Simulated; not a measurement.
# GePt (Pnma): electron–phonon coupling and resistivity

Question: is the lattice of GePt (Pnma) stable, and if so, what are its coupling constant and resistivity?

Main program and level: unnamed code; DFT PBE, scalar-relativistic, plane waves, PAW; PAW set soft_1.

**Measured values to reproduce.**

“Strong Electron-Phonon Coupling Superconductivity Induced by a Low-lying Phonon in IrGe” (2018, arxiv:1803.07238) reports for PtGe, by low-temperature specific heat fit below 6 K (polycrystalline, solid-state reaction): Sommerfeld coefficient γ (normal-state electronic coefficient, per mol formula unit) 1.39 mJ/(mol K²).

**1. Starting point**

The structure is orthorhombic, space group Pnma (No. 62). Conventional cell: a = 5.719 Å, b = 3.697 Å, c = 6.084 Å, α = 90.00°, β = 90.00°, γ = 90.00°. Ge has 6 Pt at 2.48 to 2.65 Å nearest. Pt has 6 Ge at 2.48 to 2.65 Å nearest. Farther neighbours are not listed.

As a file:

```cif
data_structure
_symmetry_space_group_name_H-M 'P 1'
_symmetry_Int_Tables_number 1
_cell_length_a 5.7190
_cell_length_b 3.6970
_cell_length_c 6.0840
_cell_angle_alpha 90.000
_cell_angle_beta 90.000
_cell_angle_gamma 90.000
_cell_volume 128.63
loop_
_atom_site_label
_atom_site_type_symbol
_atom_site_fract_x
_atom_site_fract_y
_atom_site_fract_z
_atom_site_occupancy
Ge1 Ge 0.18500 0.25000 0.59000 1
Ge2 Ge 0.31500 0.75000 0.09000 1
Ge3 Ge 0.68500 0.25000 0.91000 1
Ge4 Ge 0.81500 0.75000 0.41000 1
Pt5 Pt 0.99950 0.25000 0.19080 1
Pt6 Pt 0.50050 0.75000 0.69080 1
Pt7 Pt 0.49950 0.25000 0.30920 1
Pt8 Pt 0.00050 0.75000 0.80920 1
```

**2. Rough relaxation**

Large forces or a large pressure at the start call for a first relaxation with loose thresholds.

input.yaml reads:

```yaml
crystal:
  lattice:
    - [5.719, 0.0, 0.0]
    - [0.0, 3.697, 0.0]
    - [0.0, 0.0, 6.084]
  atoms:
    - { symbol: Ge, position: [0.185, 0.25, 0.59] }
    - { symbol: Ge, position: [0.315, 0.75, 0.09] }
    - { symbol: Ge, position: [0.685, 0.25, 0.91] }
    - { symbol: Ge, position: [0.815, 0.75, 0.41] }
    - { symbol: Pt, position: [0.9995, 0.25, 0.1908] }
    - { symbol: Pt, position: [0.5005, 0.75, 0.6908] }
    - { symbol: Pt, position: [0.4995, 0.25, 0.3092] }
    - { symbol: Pt, position: [0.0005, 0.75, 0.8092] }
kpoints:
  mp_grid: { grid: [4, 6, 4] }
hamiltonian:
  xc: pbe
  pseudopotentials: { kind: paw, paw: { folder: soft_1 } }
scf:
  occupations: { method: gaussian, width: 0.1 }
output:
  forces: true
  stress: true
  eigenvalues: true
relax:
  adjacent_minimum: "off"
  f_tol: 0.05
  max_steps: 80
  cell: { stress_tol: 0.5 }
```

The run is started by

```
$ dft run input.yaml --threads 16 --pin off --max-ram 92160MiB --backend cuda --events-out ev --progress --plain --runs-dir out --max-vram 78GiB
```

Numbers of over 12 decimals in the logs are rounded to 6 here.

The log of the run:

```text
The last accepted step is kept in <dir> (removed where the run ends without a failure and the disk answers)
Engine: dft, aarch64-unknown-linux-gnu
Pseudopotentials: kind: paw
Pseudopotential: Ge, paw, valence charge 14, recommended cutoff 420 eV (normal), soft_1/Ge.paw
Pseudopotential: Pt, paw, valence charge 18, recommended cutoff 420 eV (normal), soft_1/Pt.paw
Functional definition: PBE
  parameter kappa = 0.804
  parameter beta = 0.066725
  exchange = pbe_x(kappa = kappa, mu = beta*pi^2/3)
  correlation = pbe_c(beta = beta)
concurrent solve slots: 12 of 16 are kept, ahead of what memory takes: no pass of the eigensolver takes more rounds on 12
[...]
Crystal: 8 atoms, lattice volume = 128.635 Å³
Basis set: ecut = 420 eV, 2527 PW (Γ), exchange–correlation on 80×50×90 points (8 copies of the dense FFT grid, shifted against one another)
Bands: 77, of which v1, the nominal top of the filled ones, is band 64 counted from 1 (63 counted from 0)
Symmetry: 8 space group operations
Space group: Pnma (ITA 62), of the structure as read, at distance tolerance 5.0e-5 Å
k-points: 36 of 96
Non-local potential: Ge, projectors of the file, l = 0: 2, l = 1: 2, l = 2: 3, l = 3: 1
Non-local potential: Pt, projectors of the file, l = 0: 3, l = 1: 2, l = 2: 2, l = 3: 1
PAW form: soft (Blöchl's): semilocal exchange-correlation on the pseudo side does not see the compensation charge
PAW one-centre angular grid: Ge, 590 points (default); XC on 64 Gauss nodes
PAW one-centre angular grid: Pt, 590 points (default); XC on 64 Gauss nodes
Initial density: superposition of atomic densities (chi_scale 0.1, normalization cell, long waves kept (reshape's long-wave potential 0.00 eV rms))
Initial wavefunctions: pseudopotential atomic-orbital guess
[...]
Functional: x = pbe(κ = 0.804, μ = 0.219515), c = pbe(β = 0.066725)
SCF iter   1: F=—  HF=-67286.235115 eV  |F-HF|=—  |Δ(HF+E_count)|=         —  Δρ=1.03e-1  dr2=1.79e1  ethr=3.10e-3  ⟨swp⟩=5.1  Hψ=8917  notcnv=0  defer=17
preconditioner: auto → Kerker (q_TF=auto, 2.726 Å⁻¹)  [metal: Δε(μ)=0.072 eV  Ē_g=17.686 eV  σ=0.100 eV  W_gap=0.38  n_scr=42 (ndim 8)  ℏωp=32.1 eV  f_vac=0.000  D(μ)=2.19/eV (n_scr^D=10)]
SCF iter   2: F=—  HF=-67283.389887 eV  |F-HF|=—  |Δ(HF+E_count)|=    2.85e0  Δρ=5.27e-2  dr2=4.84e0  ethr=3.10e-3  ⟨swp⟩=2.0  Hψ=4129  notcnv=0  defer=218
[...]
SCF iter   9: F=-67282.393026 eV  HF=-67282.393026 eV  |F-HF|=3.93e-10  |Δ(HF+E_count)|=   1.02e-7  Δρ=4.06e-6  dr2=2.18e-8  ethr=7.81e-11  ⟨swp⟩=9.8  Hψ=11488  notcnv=0
SCF 1 converged in 9 iterations: F = -67282.393026 eV  dr2 = 2.18e-8
  greatest PAW one-centre occupation: 1.000 electrons in one spin orbital (limit 2), on the Pt atom at site 7 (counted from 0), in its partial waves of l = 0
relax step   1: F+E_penalty+E_count = -67282.39302579 eV  Δ(F+E_penalty+E_count) = +0.000e0 eV  max|allowed force component| = 1.016e-1 eV/Å  Δτ_max = 0.0000 Å  P = +8.299 GPa  Ω = 128.635 Å³  (9 SCF iters, dr2 threshold 1.00e-7 eV, accepted)
concurrent solve slots: 12 of 16 are kept, ahead of what memory takes: no pass of the eigensolver takes more rounds on 12
[...]
Crystal: 8 atoms, lattice volume = 139.755 Å³
Basis set: ecut = 420 eV, 2739 PW (Γ), exchange–correlation on 80×50×90 points (8 copies of the dense FFT grid, shifted against one another)
[...]
iter 1 solved again at ethr=1.71e-4 eV; its pass at ethr=3.10e-3 eV (dr2=2.19e-1 eV) is discarded
SCF iter   1: F=—  HF=-67282.511779 eV  |F-HF|=—  |Δ(HF+E_count)|=         —  Δρ=1.13e-2  dr2=2.26e-1  ethr=1.71e-4  ⟨swp⟩=1.8  Hψ=11582  notcnv=0
preconditioner: auto → Kerker (q_TF=auto, 2.689 Å⁻¹)  [metal: Δε(μ)=0.086 eV  Ē_g=16.884 eV  σ=0.100 eV  W_gap=0.46  n_scr=42 (ndim 8)  ℏωp=30.8 eV  f_vac=0.007  D(μ)=2.69/eV (n_scr^D=10)]
SCF iter   2: F=—  HF=-67282.481303 eV  |F-HF|=—  |Δ(HF+E_count)|=   3.05e-2  Δρ=6.29e-3  dr2=7.32e-2  ethr=1.71e-4  ⟨swp⟩=1.0  Hψ=2772  notcnv=0
[...]
SCF iter   7: F=-67282.467765 eV  HF=-67282.467765 eV  |F-HF|=8.10e-8  |Δ(HF+E_count)|=   5.64e-7  Δρ=9.71e-6  dr2=2.19e-7  ethr=6.25e-10  ⟨swp⟩=5.8  Hψ=11385  notcnv=0
SCF 2 converged in 7 iterations: F = -67282.467765 eV  dr2 = 2.19e-7
relax step   2: F+E_penalty+E_count = -67282.46776478 eV  Δ(F+E_penalty+E_count) = -7.474e-2 eV  max|allowed force component| = 5.087e-2 eV/Å  Δτ_max = 0.0417 Å  P = -4.462 GPa  Ω = 139.755 Å³  energy of the carried Pulay correction = -5.491e-3 eV  (7 SCF iters, dr2 threshold 8.00e-7 eV, accepted)
[...]
SCF 3 converged in 6 iterations: F = -67282.543011 eV  dr2 = 3.99e-7
relax step   3: F+E_penalty+E_count = -67282.54301072 eV  Δ(F+E_penalty+E_count) = -7.525e-2 eV  max|allowed force component| = 1.971e-2 eV/Å  Δτ_max = 0.0232 Å  P = -0.498 GPa  Ω = 135.466 Å³  energy of the carried Pulay correction = -3.428e-3 eV  (6 SCF iters, dr2 threshold 8.00e-7 eV, accepted)
[...]
relax step   4: F+E_penalty+E_count = -67282.54476845 eV  Δ(F+E_penalty+E_count) = -1.758e-3 eV  max|allowed force component| = 1.517e-2 eV/Å  Δτ_max = 0.0060 Å  P = +0.092 GPa  Ω = 134.841 Å³  energy of the carried Pulay correction = -3.122e-3 eV  (6 SCF iters, dr2 threshold 8.00e-7 eV, accepted)
[...]
SCF 5 converged in 6 iterations: F = -67282.547652 eV  dr2 = 2.76e-10
relax step   5: F+E_penalty+E_count = -67282.54765171 eV  Δ(F+E_penalty+E_count) = -2.883e-3 eV  max|allowed force component| = 1.527e-2 eV/Å  Δτ_max = 0.0000 Å  P = +0.081 GPa  Ω = 134.841 Å³  stress off target by 1.32e-1 GPa  SCF on the basis re-selected at this cell (its energy is not comparable with the rows above)  (6 SCF iters)
[...]
SCF converged after 6 iterations
[...]
atom   3  Ge    -0.00566044    -0.00000000     0.01526983
  atom   4  Ge     0.00566044     0.00000000     0.01526983
  atom   5  Pt     0.01026631     0.00000000     0.00377638
  atom   6  Pt    -0.01026631     0.00000000     0.00377638
  atom   7  Pt     0.01026631    -0.00000000    -0.00377638
  atom   8  Pt    -0.01026631    -0.00000000    -0.00377638
  max |Σ_I F_I| component: 6.94e-18 eV/Å
--- Stress (GPa, compression-positive) ---
        0.088384      -0.000000      -0.000000
       -0.000000       0.131618       0.000000
       -0.000000       0.000000       0.021833
  P = ⅓ Tr σ = 0.0806 GPa (0.806 kbar)
--- Band table (eV; the first three rows and the last of 36) ---
  k-point 0: bands = ["-82.0886", "-82.0856", "-82.0852", "-82.0822", "-36.3347", "-36.3215", "-36.3187", "-36.2851", "-36.2691", "-36.2558", "-36.2514", "-36.2463", "-36.2245", "-36.2151", "-36.2020", "-36.1993", "-8.1995", "-8.1924", "-8.1921", "-8.1894", "-8.1788", "-8.1685", "-8.1568", "-8.1532", "-8.1493", "-8.1483", "-8.1480", "-8.1425", "-8.1338", "-8.1328", "-8.1304", "-8.1295", "-8.1286", "-8.1276", "-8.1257 [...]
  k-point 1: bands = ["-82.0884", "-82.0866", "-82.0842", "-82.0825", "-36.3336", "-36.3262", "-36.3117", "-36.2911", "-36.2646", "-36.2546", "-36.2532", "-36.2481", "-36.2228", "-36.2163", "-36.2017", "-36.1997", "-8.1983", "-8.1932", "-8.1915", "-8.1895", "-8.1772", "-8.1699", "-8.1554", "-8.1522", "-8.1495", "-8.1491", "-8.1488", "-8.1442", "-8.1357", "-8.1329", "-8.1302", "-8.1292", "-8.1274", "-8.1273", "-8.1270 [...]
  k-point 2: bands = ["-82.0877", "-82.0877", "-82.0832", "-82.0832", "-36.3305", "-36.3305", "-36.3016", "-36.3016", "-36.2580", "-36.2580", "-36.2516", "-36.2516", "-36.2193", "-36.2193", "-36.2008", "-36.2008", "-8.1955", "-8.1955", "-8.1902", "-8.1902", "-8.1734", "-8.1734", "-8.1522", "-8.1522", "-8.1503", "-8.1503", "-8.1474", "-8.1474", "-8.1356", "-8.1356", "-8.1286", "-8.1286", "-8.1279", "-8.1279", "-8.1254 [...]
  k-point 35: bands = ["-82.0853", "-82.0853", "-82.0853", "-82.0853", "-36.3107", "-36.3107", "-36.3107", "-36.3107", "-36.2504", "-36.2504", "-36.2504", "-36.2504", "-36.2254", "-36.2254", "-36.2254", "-36.2254", "-8.1881", "-8.1881", "-8.1881", "-8.1881", "-8.1698", "-8.1698", "-8.1698", "-8.1698", "-8.1427", "-8.1427", "-8.1427", "-8.1427", "-8.1338", "-8.1338", "-8.1338", "-8.1338", "-8.1211", "-8.1211", "-8.121 [...]
--- Relaxed structure (4 steps of the walk, 4 accepted, 1 SCFs on fresh bases) ---
  F+E_penalty+E_count = -67282.54765171 eV   max|allowed force component| = 1.527e-2 eV/Å   (the final SCF, on the basis selected at the relaxed cell)
  cell:  # Å, volume = 134.8407 Å³
    - [5.830213, 0.0, 0.0]
    - [0.0, 3.744424, 0.0]
    - [0.0, 0.0, 6.176631]
  atoms:
    - { symbol: Ge, position: [0.185801, 0.250000, 0.587920] }
    - { symbol: Ge, position: [0.314199, 0.750000, 0.087920] }
    - { symbol: Ge, position: [0.685801, 0.250000, 0.912080] }
    - { symbol: Ge, position: [0.814199, 0.750000, 0.412080] }
    - { symbol: Pt, position: [0.997867, 0.250000, 0.192205] }
    - { symbol: Pt, position: [0.502133, 0.750000, 0.692205] }
    - { symbol: Pt, position: [0.497867, 0.250000, 0.307795] }
    - { symbol: Pt, position: [0.00213279, 0.750000, 0.807795] }
```

Wall time 3.9 s (1 × NVIDIA GB200 with 16 threads of Arm Neoverse V2, shared host); peak memory 1.2 GiB; 20 s of CPU time.

The steps of the relaxation:

| step | energy less that of the first step (eV) | largest force component (eV/Å) | pressure (GPa) | volume (Å³) |
| --- | --- | --- | --- | --- |
| 1 | 0.0000 | 0.1016 | 8.30 | 128.63 |
| 2 | -0.0747 | 0.0509 | -4.46 | 139.75 |
| 3 | -0.1500 | 0.0197 | -0.50 | 135.47 |
| 4 | -0.1517 | 0.0152 | 0.09 | 134.84 |
| 5 | -0.1546 | 0.0153 | 0.08 | 134.84 |

The log counts 1 steps on a newly chosen plane-wave basis, not all of them marked here; energy and pressure can jump at such steps.

Forces are held to the 8 operations that the run works with; a distortion that breaks them can't arise in this run.

| conventional cell, symmetrised | before | after | change |
| --- | --- | --- | --- |
| a (Å) | 5.719 | 5.830 | +1.9 % |
| b (Å) | 3.697 | 3.744 | +1.3 % |
| c (Å) | 6.084 | 6.177 | +1.5 % |
| volume (Å³/atom) | 16.08 | 16.86 | +4.8 % |

The atoms that moved most (Å, as changes of fractional coordinates times the final cell):

| atom | dx | dy | dz | length |
| --- | --- | --- | --- | --- |
| Ge2 | -0.005 | 0.000 | -0.013 | 0.014 |
| Ge3 | 0.005 | 0.000 | 0.013 | 0.014 |
| Ge4 | -0.005 | 0.000 | 0.013 | 0.014 |
| Ge1 | 0.005 | 0.000 | -0.013 | 0.014 |
| Pt7 | -0.010 | 0.000 | -0.009 | 0.013 |
| Pt6 | 0.010 | 0.000 | 0.009 | 0.013 |
| Pt8 | 0.010 | 0.000 | -0.009 | 0.013 |
| Pt5 | -0.010 | 0.000 | 0.009 | 0.013 |

Numbers from this step:

```yaml
pressure: 0.08061 GPa
volume_per_atom: 16.86 Å³/atom
metallic_on_mesh: yes
gap_on_the_k_mesh: 0 eV
```

The largest force is now 0.015 eV/Å and the largest stress component 0.13 GPa.

**3. Relaxing cell and atoms**

The structure is brought to rest under this functional.

input.yaml reads:

```yaml
crystal:
  lattice:
    - [5.8302127945, 0.0, 0.0]
    - [0.0, 3.7444242229, 0.0]
    - [0.0, 0.0, 6.176630679]
  atoms:
    - { symbol: Ge, position: [0.185800514, 0.25, 0.5879199277] }
    - { symbol: Ge, position: [0.314199486, 0.75, 0.0879199277] }
    - { symbol: Ge, position: [0.685800514, 0.25, 0.9120800723] }
    - { symbol: Ge, position: [0.814199486, 0.75, 0.4120800723] }
    - { symbol: Pt, position: [0.9978672101, 0.25, 0.1922048343] }
    - { symbol: Pt, position: [0.5021327899, 0.75, 0.6922048343] }
    - { symbol: Pt, position: [0.4978672101, 0.25, 0.3077951657] }
    - { symbol: Pt, position: [0.0021327899, 0.75, 0.8077951657] }
kpoints:
  mp_grid: { grid: [4, 8, 4] }
hamiltonian:
  xc: pbe
  pseudopotentials: { kind: paw, paw: { folder: soft_1 } }
scf:
  occupations: { method: gaussian, width: 0.1 }
output:
  forces: true
  stress: true
  eigenvalues: true
relax:
  adjacent_minimum: "off"
  f_tol: 0.005
  max_steps: 80
  cell: { stress_tol: 0.05 }
```

The log of the run:

```text
[the first part of the log is left out]
[...]
atom   3  Ge     0.00097442    -0.00000000    -0.00096329
  atom   4  Ge    -0.00097442     0.00000000    -0.00096329
  atom   5  Pt    -0.00194041     0.00000000    -0.00094091
  atom   6  Pt     0.00194041     0.00000000    -0.00094091
  atom   7  Pt    -0.00194041    -0.00000000     0.00094091
  atom   8  Pt     0.00194041    -0.00000000     0.00094091
  max |Σ_I F_I| component: 5.64e-18 eV/Å
--- Stress (GPa, compression-positive) ---
[...]
cell:  # Å, volume = 134.9887 Å³
    - [5.818248, 0.0, 0.0]
    - [0.0, 3.759026, 0.0]
    - [0.0, 0.0, 6.172057]
  atoms:
    - { symbol: Ge, position: [0.186644, 0.250000, 0.588825] }
    - { symbol: Ge, position: [0.313356, 0.750000, 0.088825] }
    - { symbol: Ge, position: [0.686644, 0.250000, 0.911175] }
    - { symbol: Ge, position: [0.813356, 0.750000, 0.411175] }
    - { symbol: Pt, position: [0.997631, 0.250000, 0.192628] }
    - { symbol: Pt, position: [0.502369, 0.750000, 0.692628] }
    - { symbol: Pt, position: [0.497631, 0.250000, 0.307372] }
    - { symbol: Pt, position: [0.00236882, 0.750000, 0.807372] }
[key lines of the parts left out:]
P = ⅓ Tr σ = 0.0005 GPa (0.005 kbar)
```

Wall time 4.1 s (1 × NVIDIA GB200 with 16 threads); peak memory 1.2 GiB; 24 s of CPU time.

Step by step:

| step | energy less that of the first step (eV) | largest force component (eV/Å) | pressure (GPa) | volume (Å³) |
| --- | --- | --- | --- | --- |
| 1 | 0.0000 | 0.0285 | 0.07 | 134.84 |
| 2 | -0.0007 | 0.0163 | -0.10 | 135.11 |
| 3 | -0.0009 | 0.0022 | 0.03 | 134.96 |
| 4 | -0.0009 | 0.0019 | 0.00 | 134.99 |
| 5 | -0.0010 | 0.0019 | 0.00 | 134.99 |

The log counts 1 steps on a newly chosen plane-wave basis, not all of them marked here; energy and pressure can jump at such steps.

| conventional cell, symmetrised | before | after | change |
| --- | --- | --- | --- |
| a (Å) | 5.830 | 5.818 | -0.2 % |
| b (Å) | 3.744 | 3.759 | +0.4 % |
| c (Å) | 6.177 | 6.172 | -0.1 % |
| volume (Å³/atom) | 16.86 | 16.87 | +0.1 % |

The relaxed structure:

```cif
data_structure
_symmetry_space_group_name_H-M 'P 1'
_symmetry_Int_Tables_number 1
_cell_length_a 5.8182
_cell_length_b 3.7590
_cell_length_c 6.1721
_cell_angle_alpha 90.000
_cell_angle_beta 90.000
_cell_angle_gamma 90.000
_cell_volume 134.99
loop_
_atom_site_label
_atom_site_type_symbol
_atom_site_fract_x
_atom_site_fract_y
_atom_site_fract_z
_atom_site_occupancy
Ge1 Ge 0.18664 0.25000 0.58882 1
Ge2 Ge 0.31336 0.75000 0.08882 1
Ge3 Ge 0.68664 0.25000 0.91118 1
Ge4 Ge 0.81336 0.75000 0.41118 1
Pt5 Pt 0.99763 0.25000 0.19263 1
Pt6 Pt 0.50237 0.75000 0.69263 1
Pt7 Pt 0.49763 0.25000 0.30737 1
Pt8 Pt 0.00237 0.75000 0.80737 1
```

This step gave:

| Property | Result |
| --- | --- |
| pressure | 5.47e-4 GPa |
| volume per atom | 16.87 Å³/atom |

The largest force is now 0.0019 eV/Å and the largest stress component 0.013 GPa.

**4. Relaxing tightly for phonons**

Phonons are second derivatives about the minimum, so the remaining forces must be small: the thresholds are tightened.

input.yaml reads:

```yaml
crystal:
  lattice:
    - [5.818247821, 0.0, 0.0]
    - [0.0, 3.7590262151, 0.0]
    - [0.0, 0.0, 6.1720570825]
  atoms:
    - { symbol: Ge, position: [0.1866438892, 0.25, 0.5888249373] }
    - { symbol: Ge, position: [0.3133561108, 0.75, 0.0888249373] }
    - { symbol: Ge, position: [0.6866438892, 0.25, 0.9111750627] }
    - { symbol: Ge, position: [0.8133561108, 0.75, 0.4111750627] }
    - { symbol: Pt, position: [0.9976311791, 0.25, 0.1926281701] }
    - { symbol: Pt, position: [0.5023688209, 0.75, 0.6926281701] }
    - { symbol: Pt, position: [0.4976311791, 0.25, 0.3073718299] }
    - { symbol: Pt, position: [0.0023688209, 0.75, 0.8073718299] }
kpoints:
  mp_grid: { grid: [5, 8, 5] }
hamiltonian:
  xc: pbe
  pseudopotentials: { kind: paw, paw: { folder: soft_1 } }
scf:
  occupations: { method: methfessel_paxton, width: 0.2 }
output:
  forces: true
  stress: true
  eigenvalues: true
relax:
  adjacent_minimum: "off"
  f_tol: 0.001
  max_steps: 60
  cell: { stress_tol: 0.01 }
```

The log of the run:

```text
[the first part of the log is left out]
[...]
SCF converged after 6 iterations
[...]
atom   5  Pt    -0.00018193     0.00000000    -0.00063972
  atom   6  Pt     0.00018193    -0.00000000    -0.00063972
  atom   7  Pt    -0.00018193     0.00000000     0.00063972
  atom   8  Pt     0.00018193    -0.00000000     0.00063972
  max |Σ_I F_I| component: 2.13e-17 eV/Å
--- Stress (GPa, compression-positive) ---
       -0.000174       0.000000      -0.000000
[...]
- [5.810629, 0, 0]
    - [0, 3.768365, 0]
    - [0, 0, 6.162949]
  atoms:
    - { symbol: Ge, position: [0.186213, 0.250000, 0.589137] }
    - { symbol: Ge, position: [0.313787, 0.750000, 0.089137] }
    - { symbol: Ge, position: [0.686213, 0.250000, 0.910863] }
    - { symbol: Ge, position: [0.813787, 0.750000, 0.410863] }
    - { symbol: Pt, position: [0.997914, 0.250000, 0.192120] }
    - { symbol: Pt, position: [0.502086, 0.750000, 0.692120] }
    - { symbol: Pt, position: [0.497914, 0.250000, 0.307880] }
    - { symbol: Pt, position: [0.0020861, 0.750000, 0.807880] }
[key lines of the parts left out:]
P = ⅓ Tr σ = 0.0034 GPa (0.034 kbar)
```

It took 3.9 s on 1 × NVIDIA GB200 with 16 threads; peak memory 1.2 GiB.

Step by step:

| step | energy less that of the first step (eV) | largest force component (eV/Å) | pressure (GPa) | volume (Å³) |
| --- | --- | --- | --- | --- |
| 1 | 0.0000 | 0.0277 | 0.01 | 134.99 |
| 2 | -0.0004 | 0.0181 | 0.08 | 134.83 |
| 3 | -0.0006 | 0.0010 | -0.04 | 134.98 |
| 4 | -0.0006 | 0.0006 | 0.00 | 134.95 |
| 5 | -0.0006 | 0.0006 | 0.00 | 134.95 |

The log counts 1 steps on a newly chosen plane-wave basis, not all of them marked here; energy and pressure can jump at such steps.

| conventional cell, symmetrised | before | after | change |
| --- | --- | --- | --- |
| a (Å) | 5.818 | 5.811 | -0.1 % |
| b (Å) | 3.759 | 3.768 | +0.2 % |
| c (Å) | 6.172 | 6.163 | -0.1 % |
| volume (Å³/atom) | 16.87 | 16.87 | -0.0 % |

This step gave:

* pressure: 0.003393 GPa

The largest force is now 6.4e-4 eV/Å and the largest stress component 0.0071 GPa, small enough for phonons.

(Continued in part 2 of 3.)

[Logs are printed without paths, hosts, clocks, repeated set-up lines and the standing remarks that a program may print on its own settings, such as how far it seeks lower states.]

[Hosts, paths, dates, database ids (printed as entryN), source tags and the programs' standing remarks are cut or masked in the printed files.]
